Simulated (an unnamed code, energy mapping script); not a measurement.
# CrI2 monolayer: J from the energies of magnetic orders

Aim: the exchange couplings of CrI2 monolayer from the energies of a few collinear orders, and the ordering temperature that they give.

Program: the unnamed code. Level of theory: LDA with U = 0.88 eV on Cr d, ortho-atomic projectors; plane waves, U on orthogonalised atomic orbitals unless named otherwise, collinear spin, no spin–orbit coupling. Results are calculated unless marked as measured.

### 1. The structure

The cell holds 3 atoms: 1 Cr and 2 I. Its edges and angles: a = 4.101 Å, b = 4.101 Å, c = 18.259 Å, α = 90.0°, β = 90.0°, γ = 120.0°. It derives from CrI2. one layer cut from the bulk crystal, unrelaxed, 15 A of vacuum. Vacuum lies along c.

Structure file:

```cif
data_structure
_symmetry_space_group_name_H-M 'P 1'
_symmetry_Int_Tables_number 1
_cell_length_a 4.1012
_cell_length_b 4.1012
_cell_length_c 18.2589
_cell_angle_alpha 90.000
_cell_angle_beta 90.000
_cell_angle_gamma 120.000
_cell_volume 265.97
loop_
_atom_site_label
_atom_site_type_symbol
_atom_site_fract_x
_atom_site_fract_y
_atom_site_fract_z
_atom_site_occupancy
Cr1 Cr 0.66667 0.33333 0.50029 1
I2 I 0.00000 0.00000 0.41076 1
I3 I 0.33333 0.66667 0.58924 1
```

The cell comes from a database of computed structures, and need not be the one that the compound takes in experiment.

The U corrects the self-interaction that lets semilocal functionals spread d and f electrons too far. Its value here is typed, not computed.

### 2. A first run with parallel moments

One run in the crystal's own cell, under LDA with U = 2.8 eV on Cr d, ortho-atomic projectors, shows which elements keep a moment. Transition or f elements with 0.3 μB or more enter the spin model; moments induced on other atoms do not.

input.yaml

```yaml
crystal:
  lattice:
    - [4.101191736, 0.0, 0.0]
    - [-2.050595868, 3.551736229, 0.0]
    - [0.0, 0.0, 18.25888]
  atoms:
    - { symbol: Cr, position: [0.666667, 0.333333, 0.500291], spin: 3.0 }
    - { symbol: I, position: [3.33e-07, 0.999999667, 0.410759] }
    - { symbol: I, position: [0.333333667, 0.666666333, 0.589241] }
magnetization:
  spin_polarized: true
kpoints:
  mp_grid: { grid: [7, 7, 1] }
hamiltonian:
  xc: lda
  hubbard:
    sites: [{ species: Cr, l: d, u_eff: 2.8 }]
    projectors: ortho-atomic
scf:
  occupations: { method: fermi_dirac, width: 0.05 }
output:
  eigenvalues: true
```

Started as:

```
$ dft run input.yaml --threads 4 --pin off --max-ram 8192MiB --backend cpu --events-out ev --progress --plain --runs-dir out
```

Numbers of over 12 decimals in the logs are rounded to 6 here.

Output:

```text
Engine: dft, aarch64-unknown-linux-gnu
Pseudopotentials: kind: paw
Pseudopotential: Cr, paw, valence charge 14, recommended cutoff 420 eV (normal), Cr.paw
Pseudopotential: I, paw, valence charge 17, recommended cutoff 420 eV (normal), I.paw
Functional definition: SPW92
  exchange = slater_x
  correlation = pw_c
Crystal: 3 atoms, lattice volume = 265.965 Å³
Basis set: ecut = 420 eV, 5161 PW (Γ)
Bands: 31, of which v1, the nominal top of the filled ones, is band 24 counted from 1 (23 counted from 0)
Symmetry: 6 space group operations
Space group: P3m1 (ITA 156), of the structure as read, at distance tolerance 6.4e-5 Å
Magnetic group: BNS 156.49 (UNI 1279), of the structure as read, at distance tolerance 6.4e-5 Å
k-points: 8 of 49 (time reversal used)
Non-local potential: Cr, projectors of the file, l = 0: 3, l = 1: 2, l = 2: 3, l = 3: 1
Non-local potential: I, projectors of the file, l = 0: 2, l = 1: 2, l = 2: 2, l = 3: 2
PAW form: soft (Blöchl's): semilocal exchange-correlation on the pseudo side does not see the compensation charge
PAW frozen core: Cr, regenerated for the run's functional, and the local potential with it (the file was generated under x = pbe(κ = 0.804, μ = 0.219515), c = pbe(β = 0.066725))
PAW frozen core: I, regenerated for the run's functional, and the local potential with it (the file was generated under x = pbe(κ = 0.804, μ = 0.219515), c = pbe(β = 0.066725))
PAW one-centre angular grid: Cr, 590 points (default); XC on 64 Gauss nodes
PAW one-centre angular grid: I, 590 points (default); XC on 64 Gauss nodes
Initial density: superposition of atomic densities (neutral atoms: chi_scale 0, normalization atom)
Starting moments: Σ|m| = 3 μB on 1 of 3 sites
Initial wavefunctions: pseudopotential atomic-orbital guess
Functional: x = slater, c = lda
SCF iter   1: F=—  HF=-18033.524555 eV  |F-HF|=—  |Δ(HF+E_count)|=         —  Δρ=2.09e-2 (↑1.23e-2 ↓2.09e-2)  dr2=2.64e0  dr2_m=2.60e-1  M=4.000 μB ∫|m|=4.062 μB  β_m=1.00  ethr=3.10e-3  ⟨swp⟩=11.3  Hψ=2798  notcnv=0
preconditioner: auto → Resta (q_TF=auto, 2.051 Å⁻¹)  ε∞=2.3  [insulator: Δε(μ)=0.123 eV  Ē_g=8.913 eV  σ=0.050 eV  W_gap=0.54  n_scr=52 (ndim 8)  ℏωp=10.2 eV  f_vac=0.625  D(μ)=2.63/eV (n_scr^D=6)  ε∞_Penn≈2.3  vacuum switching on, ρ_ref=5.8e-3 e/Å³]
spin=Collinear: Resta preconditioning applied to the charge; magnetization (m = ρ↑ − ρ↓) channel mixes plain (no charge-response kernel on spin).
SCF iter   2: F=—  HF=-18033.431864 eV  |F-HF|=—  |Δ(HF+E_count)|=   9.27e-2  Δρ=9.23e-3 (↑9.23e-3 ↓7.34e-3)  dr2=1.76e-1  dr2_m=1.34e-1  M=4.000 μB ∫|m|=4.418 μB  β_m=1.00  ethr=3.10e-3  ⟨swp⟩=3.3  Hψ=1044  notcnv=0  defer=24
[...]
SCF iter   8: F=—  HF=-18033.702149 eV  |F-HF|=—  |Δ(HF+E_count)|=   1.80e-2  Δρ=1.89e-4 (↑1.89e-4 ↓1.15e-4)  dr2=2.93e-4  dr2_m=4.28e-5  M=4.000 μB ∫|m|=4.539 μB  β_m=0.58  ethr=9.46e-8  ⟨swp⟩=2.8  Hψ=998  notcnv=0  defer=25
SCF iter   9: F=—  HF=-18033.702112 eV  |F-HF|=—  |Δ(HF+E_count)|=   3.71e-5  Δρ=1.16e-4 (↑1.16e-4 ↓7.56e-5)  dr2=1.52e-4  dr2_m=1.93e-5  M=4.000 μB ∫|m|=4.540 μB  β_m=0.55  ethr=9.46e-8  ⟨swp⟩=3.0  Hψ=925  notcnv=0  defer=25
[...]
SCF 1 converged in 15 iterations: F = -18033.702096 eV  dr2 = 6.16e-11
[...]
Symmetry: 2 space group operations
k-points: 16 of 49 (time reversal used)
[...]
Starting moments: Σ|m| = 3 μB on 1 of 3 sites; this step starts from the density that it was given
[...]
SCF 2 converged in 7 iterations: F = -18033.708512 eV  dr2 = 1.40e-8
[...]
SCF 3 converged in 2 iterations: F = -18033.708512 eV  dr2 = 1.62e-9
Symmetry: 1 space group operations
k-points: 25 of 49 (time reversal used)
[...]
an SCF along what the orbitals of the run's state read of its open shells (or to have them read: on a GPU, or by another smearing), with 5 of the crystal's symmetry operations given up (25 k-points in place of 8), reached no lower state that the run goes on to. This is no proof of a minimum
SCF converged after 2 iterations
Magnetization: 4.0000 μB (26.0000 up, 22.0000 down)
Absolute magnetization: 4.4489 μB (∫|ρ↑−ρ↓|, with the PAW one-centre terms)
Spin contamination: 0.1537 ħ² per cell (⟨S²⟩ above its minimum at these occupations)
Per-site moments (μB) at R_I (Å): [(3.835723, 1.184412), (-0.086837, 1.186897), (-0.085556, 1.184412)]
Free energy (F): -18033.708512 eV
Harris-Foulkes:  -18033.708512 eV  (|F-HF|=1.37e-9)
Internal energy: -18033.693898 eV  (E = F + TS)
E sigma→0 (E₀):  -18033.701205 eV
Entropy (-TS):   -0.014614 eV (-4.871 meV/atom)
Fermi energy:    -0.582110 eV
--- Per-component energies (eV) ---
  E_band       = -1418.275994
  E_kinetic    = 720.159555
  E_local      = -28297.478359  (includes V_loc(G=0)·N_el)
  E_nonlocal   = -80.877759
  E_hartree    = 13880.807351
  E_xc         = -389.490387
  E_vxc        = -430.330160  (∫ρ·V_xc dr)
  E_hubbard    = 0.877666  (on-site DFT+U / exact-exchange correction)
  E_vhub       = -4.941509  (the Hubbard potential's part of the band-sum identity)
  E_paw        = -10466.024880  (= ΣΔE_a)
  E_vpaw       = -1086.422003  (= ΣTr[D̂ρ^β])
  E_aug_tail   = 0.000482  (compensation charges beyond the density's cutoff)
  E_ewald      = 6596.404877
  E_core_change = 1.927555  (= ΣΔE_core)
  E_smearing   = -0.014614  (= −TS)
  E_closure    = -0.000000  (closes the sum)
  Σ components = -18033.708512   (vs F -18033.708512, Δ=0.00e0)
--- Band table (eV; the first three rows and the last of 32) ---
  k-point 0 ↑: bands = [... 20 lower, -2.9332, -2.7348, -2.6792, -1.9673, -1.9360, -0.3756, -0.0668, 2.4288, ... 3 higher]
  k-point 1 ↑: bands = [... 20 lower, -3.1322, -3.1124, -2.5080, -2.0894, -1.9974, -0.9600, -0.1512, 3.0920, ... 3 higher]
  k-point 2 ↑: bands = [... 20 lower, -3.4259, -3.2554, -2.8440, -2.2893, -2.2631, -1.0773, -0.2145, 2.9502, ... 3 higher]
  k-point 15 ↓: bands = [... 20 lower, -2.9322, -2.7086, 2.2423, 2.7058, 2.7513, 2.8785, 3.0770, 3.8350, ... 3 higher]
Occupation matrices written to <dir>
```

Wall time 64 s (4 threads of Arm Neoverse V2, shared host); peak memory 1.1 GiB.

Spin moment in the sphere by atom:

| atom | spin moment in the sphere (μB) |
| --- | --- |
| Cr1 | 3.84 |
| I2 | -0.09 |
| I3 | -0.09 |

The run ends ferromagnetic; Cr carries the moments.

### 3. Seed run in the crystal's own cell

A corrected shell can settle in several orbital fillings. One parallel run, with an occupation width a fifth wider than the orders use, therefore is to supply the occupation matrices. All orders start from them.

input.yaml, the sections that differ from step 2:

```yaml
kpoints:
  mp_grid: { grid: [9, 9, 1] }
hamiltonian:
  xc: lda
  hubbard:
    sites: [{ species: Cr, l: d, u_eff: 0.88 }]
    projectors: ortho-atomic
scf:
  occupations: { method: fermi_dirac, width: 0.06 }
# crystal, magnetization, output: as in step 2
```

Output:

```text
[...]
Crystal: 3 atoms, lattice volume = 265.965 Å³
Basis set: ecut = 420 eV, 5161 PW (Γ)
Bands: 31, of which v1, the nominal top of the filled ones, is band 24 counted from 1 (23 counted from 0)
Symmetry: 6 space group operations
[...]
k-points: 12 of 81 (time reversal used)
[...]
Starting moments: Σ|m| = 3 μB on 1 of 3 sites
[...]
SCF iter   1: F=—  HF=-18034.550191 eV  |F-HF|=—  |Δ(HF+E_count)|=         —  Δρ=2.00e-2 (↑1.41e-2 ↓2.00e-2)  dr2=2.95e0  dr2_m=2.15e-1  M=4.000 μB ∫|m|=4.005 μB  β_m=1.00  ethr=3.10e-3  ⟨swp⟩=11.1  Hψ=4146  notcnv=0
[...]
SCF iter  13: F=-18034.411501 eV  HF=-18034.411501 eV  |F-HF|=1.93e-9  |Δ(HF+E_count)|=   1.93e-8  Δρ=1.18e-6 (↑1.18e-6 ↓6.43e-7)  dr2=1.33e-9  dr2_m=1.74e-9  M=4.000 μB ∫|m|=4.253 μB  ethr=5.55e-11  ⟨swp⟩=2.3  Hψ=2236  notcnv=0
SCF 1 converged in 13 iterations: F = -18034.411501 eV  dr2 = 1.33e-9
[...]
SCF converged after 13 iterations
Magnetization: 4.0000 μB (26.0000 up, 22.0000 down)
Absolute magnetization: 4.2554 μB (∫|ρ↑−ρ↓|, with the PAW one-centre terms)
[...]
Per-site moments (μB) at R_I (Å): [(3.742812, 1.184412), (-0.053276, 1.186897), (-0.052327, 1.184412)]
Free energy (F): -18034.411501 eV
[...]
Internal energy: -18034.368645 eV  (E = F + TS)
E sigma→0 (E₀):  -18034.390073 eV
Entropy (-TS):   -0.042856 eV (-14.285 meV/atom)
Fermi energy:    -0.299844 eV
[...]
--- Band table (eV; the first three rows and the last of 24) ---
  k-point 0 ↑: bands = [... 20 lower, -2.1653, -2.1653, -1.9596, -1.9596, -1.9031, 0.0276, 0.0276, 2.4427, ... 3 higher]
  k-point 1 ↑: bands = [... 20 lower, -2.5516, -2.4741, -2.0888, -1.7509, -1.6269, -0.3118, -0.0400, 2.8844, ... 3 higher]
  k-point 2 ↑: bands = [... 20 lower, -2.8386, -2.5697, -2.1448, -1.6711, -1.5735, -0.5855, -0.1284, 3.3709, ... 3 higher]
  k-point 11 ↓: bands = [... 20 lower, -3.0379, -3.0333, 1.7711, 2.0121, 2.0172, 2.3435, 2.3495, 4.0252, ... 3 higher]
Occupation matrices written to <dir>
```

The job ended after 6.8 s (4 threads; peak memory 0.6 GiB).

This step gave:

```
final state                       : ferromagnetic
electrons in the corrected shells : 4.830 e
largest moment                    : 3.743 μB
```

### 4. Order 1: parallel, cell A of 6 atoms

The parallel order is the zero of energy for this cell and mesh.

input.yaml

```yaml
crystal:
  lattice:
    - [4.101191736, 0.0, 0.0]
    - [-4.101191736, 7.103472458, 0.0]
    - [0.0, 0.0, 18.25888]
  atoms:
    - { symbol: Cr, position: [0.666667, 0.1666665, 0.500291], spin: 3.0 }
    - { symbol: Cr, position: [0.666667, 0.6666665, 0.500291], spin: 3.0 }
    - { symbol: I, position: [3.33e-07, 0.499999834, 0.410759] }
    - { symbol: I, position: [3.33e-07, 0.999999834, 0.410759] }
    - { symbol: I, position: [0.333333667, 0.333333166, 0.589241] }
    - { symbol: I, position: [0.333333667, 0.833333166, 0.589241] }
magnetization:
  spin_polarized: true
kpoints:
  mp_grid: { grid: [10, 5, 1] }
hamiltonian:
  xc: lda
  hubbard:
    sites:
      - { species: Cr, l: d, u_eff: 0.88 }
      - { site: 0, l: d, u_eff: 0.88, starting_ns: [{ spin: up, occupation_matrix: cr1_major }, { spin: down, occupation_matrix: cr1_minor }] }
      - { site: 1, l: d, u_eff: 0.88, starting_ns: [{ spin: up, occupation_matrix: cr1_major }, { spin: down, occupation_matrix: cr1_minor }] }
    projectors: ortho-atomic
    occupation_matrices:
      cr1_major:
        matrix:
          - [0.99, 0.0, 0.0, 0.0, 0.0]
          - [0.0, 0.809, 0.0, 0.0, 0.124]
          - [0.0, 0.0, 0.809, 0.124, 0.0]
          - [0.0, 0.0, 0.124, 0.904, 0.0]
          - [0.0, 0.124, 0.0, 0.0, 0.904]
      cr1_minor:
        matrix:
          - [0.039, 0.0, 0.0, 0.0, 0.0]
          - [0.0, 0.111, 0.0, 0.0, -0.052]
          - [0.0, 0.0, 0.111, -0.052, 0.0]
          - [0.0, 0.0, -0.052, 0.077, 0.0]
          - [0.0, -0.052, 0.0, 0.0, 0.077]
scf:
  occupations: { method: fermi_dirac, width: 0.05 }
output:
  eigenvalues: true
  write_density: true
  write_potential: true
  elf: true
  volumetric_format: npy
```

Output:

```text
[...]
Crystal: 6 atoms, lattice volume = 531.931 Å³
Basis set: ecut = 420 eV, 10391 PW (Γ)
Bands: 62, of which v1, the nominal top of the filled ones, is band 48 counted from 1 (47 counted from 0)
Symmetry: 4 space group operations
[...]
k-points: 18 of 50 (time reversal used)
[...]
Starting moments: Σ|m| = 6 μB on 2 of 6 sites
[...]
SCF iter   1: F=—  HF=-36069.282100 eV  |F-HF|=—  |Δ(HF+E_count)|=         —  Δρ=2.01e-2 (↑1.43e-2 ↓2.01e-2)  dr2=6.03e0  dr2_m=4.35e-1  M=8.000 μB ∫|m|=8.013 μB  β_m=1.00  ethr=3.10e-3  ⟨swp⟩=13.2  Hψ=11737  notcnv=0  defer=12
[...]
SCF iter  14: F=-36068.810592 eV  HF=-36068.810592 eV  |F-HF|=1.67e-10  |Δ(HF+E_count)|=   4.06e-9  Δρ=2.01e-7 (↑2.01e-7 ↓1.98e-7)  dr2=1.38e-10  dr2_m=1.61e-10  M=8.000 μB ∫|m|=8.512 μB  ethr=3.23e-12  ⟨swp⟩=1.0  Hψ=5325  notcnv=0
SCF 1 converged in 14 iterations: F = -36068.810592 eV  dr2 = 1.38e-10
[...]
WARN: The output density's exchange-correlation potential varies sharply where the density is thin. Do not read a vacuum level from v_tot or v_xc, or from such a field of the output density. On a cell that repeats whose density bears no net charge and no dipole along the vacuum's axis use v_es (v_loc + v_h of the components); under efield.dipole_correction with no amplitude use v_es + v_field, which holds any externa [...]
SCF converged after 14 iterations
an eigenvalue changed by more than its tolerance at an iteration that met the thresholds in force, so the SCF went on 1 time: the last check found none over its tolerance
Magnetization: 8.0000 μB (52.0000 up, 44.0000 down)
Absolute magnetization: 8.5172 μB (∫|ρ↑−ρ↓|, with the PAW one-centre terms)
[...]
Per-site moments (μB) at R_I (Å): [(3.743749, 1.184412), (3.743749, 1.184412), (-0.053992, 1.186897), (-0.053992, 1.186897), (-0.053033, 1.184412), (-0.053033, 1.184412)]
Free energy (F): -36068.810592 eV
[...]
Internal energy: -36068.748222 eV  (E = F + TS)
E sigma→0 (E₀):  -36068.779407 eV
Entropy (-TS):   -0.062370 eV (-10.395 meV/atom)
Fermi energy:    -0.290900 eV
[...]
--- Specified on-site occupations, and those of the state reported ---
  electrons in the specified blocks: 9.6620 specified, 9.6619 found
  site 1 (l=d) ↓: largest change of an orbital's occupation 0.0005; electrons 0.4150 specified, 0.4144 found; spectral distance 0.0008
[...]
site 0 (l=d) ↑: largest change of an orbital's occupation 0.0005; electrons 4.4160 specified, 4.4166 found; spectral distance 0.0006
[...]
--- Band table (eV; the first three rows and the last of 36) ---
  k-point 0 ↑: bands = [... 44 lower, -2.1642, -1.9606, -1.9606, -1.9014, -1.8823, -1.7850, -0.1359, -0.1100, ... 10 higher]
  k-point 1 ↑: bands = [... 44 lower, -2.2106, -2.0827, -1.8339, -1.7708, -1.7165, -1.6423, -0.2627, -0.2385, ... 10 higher]
  k-point 2 ↑: bands = [... 44 lower, -2.1777, -2.1322, -1.7267, -1.6687, -1.6119, -1.5701, -0.5756, -0.4741, ... 10 higher]
  k-point 17 ↓: bands = [... 44 lower, 1.5917, 1.5917, 1.9213, 1.9213, 1.9859, 1.9859, 2.3270, 2.3270, ... 10 higher]
Occupation matrices written to <dir>
```

The job ended after 57 s (4 threads; peak memory 1.9 GiB).

Spin moment in the sphere by atom:

| atom | spin moment in the sphere (μB) |
| --- | --- |
| Cr1 | 3.74 |
| Cr2 | 3.74 |
| I3 | -0.05 |
| I4 | -0.05 |
| I5 | -0.05 |
| I6 | -0.05 |

The run ends ferromagnetic.

Spin density in the cb plane at fractional x = 0.333, with atoms of I within 0.2 Å of it.

Values in units of 1e-2 e/Å³, 10 rows by 16 columns, each cell a mean:
```
 0.0  0.0  0.0  0.0  0.0  0.1  0.0  0.9  0.6 -0.7 -0.2  0.0  0.0  0.0  0.0  0.0
 0.0  0.0  0.0  0.0  0.0  0.1  0.1  0.2 -0.6 -0.5 -0.2  0.0  0.0  0.0  0.0  0.0
 0.0  0.0  0.0  0.0  0.0  0.1  0.0  0.8  0.4 -0.7 -0.2  0.0  0.0  0.0  0.0  0.0
 0.0  0.0  0.0  0.0  0.0  0.0 -0.2  2.7  4.2  0.3  0.0  0.0  0.0  0.0  0.0  0.0
 0.0  0.0  0.0  0.0  0.0  0.0 -0.2  2.8  4.6  0.4  0.0  0.0  0.0  0.0  0.0  0.0
 0.0  0.0  0.0  0.0  0.0  0.1  0.0  0.9  0.6 -0.7 -0.2  0.0  0.0  0.0  0.0  0.0
 0.0  0.0  0.0  0.0  0.0  0.1  0.1  0.2 -0.6 -0.5 -0.2  0.0  0.0  0.0  0.0  0.0
 0.0  0.0  0.0  0.0  0.0  0.1  0.0  0.8  0.4 -0.7 -0.2  0.0  0.0  0.0  0.0  0.0
 0.0  0.0  0.0  0.0  0.0  0.0 -0.2  2.7  4.2  0.3  0.0  0.0  0.0  0.0  0.0  0.0
 0.0  0.0  0.0  0.0  0.0  0.0 -0.2  2.8  4.6  0.4  0.0  0.0  0.0  0.0  0.0  0.0
```
Columns run along c (18.3 Å), rows up along b (8.2 Å). Atoms in or near the plane, at fractional coordinates: I at (0.59, 0.33), I at (0.59, 0.83).

ELF in the cb plane at fractional x = 0.333, with atoms of I within 0.2 Å of it. It is the smooth field of the valence electrons, not physical close to the nuclei.

Ten even steps from '0' (0.00) to '9' (0.80), each cell a mean:
```
00000000000000134565212688889742000000000000
00000000000000001111014876679974100000000000
00000000000000000000015763358984100000000000
00000000000000000000015763368984100000000000
00000000000000001221114876689973100000000000
00000000000000135665312588888741000000000000
00000000000001468888521245654210000000000000
00000000000002579999621111110000000000000000
00000000000002478998521123332100000000000000
00000000000001256776411478887531000000000000
00000000000000012333113787789863100000000000
00000000000000000000015864469984100000000000
00000000000000000000015763458985200000000000
00000000000000000000015874479974100000000000
00000000000000023443213787789862000000000000
00000000000001357887421368887520000000000000
00000000000002478998521123321000000000000000
00000000000002579999621111110000000000000000
00000000000001368888521246664310000000000000
```
Columns run along c (18.3 Å), rows up along b (8.2 Å). Atoms in or near the plane, at fractional coordinates: I at (0.59, 0.33), I at (0.59, 0.83).

(Continued in part 2 of 3.)

[Logs and program files are shortened in this print: banners, set-up blocks, solver, clock and traceback lines can be left out without a mark of their own.]

[Logs are printed without paths, hosts, clocks, repeated set-up lines and the standing remarks that a program may print on its own settings, such as how far it seeks lower states.]

[Hosts, paths, dates, database ids (printed as entryN), source tags and the programs' standing remarks are cut or masked in the printed files.]

[Where a cell is said to come from a database of computed structures, the database is the Materials Project.]
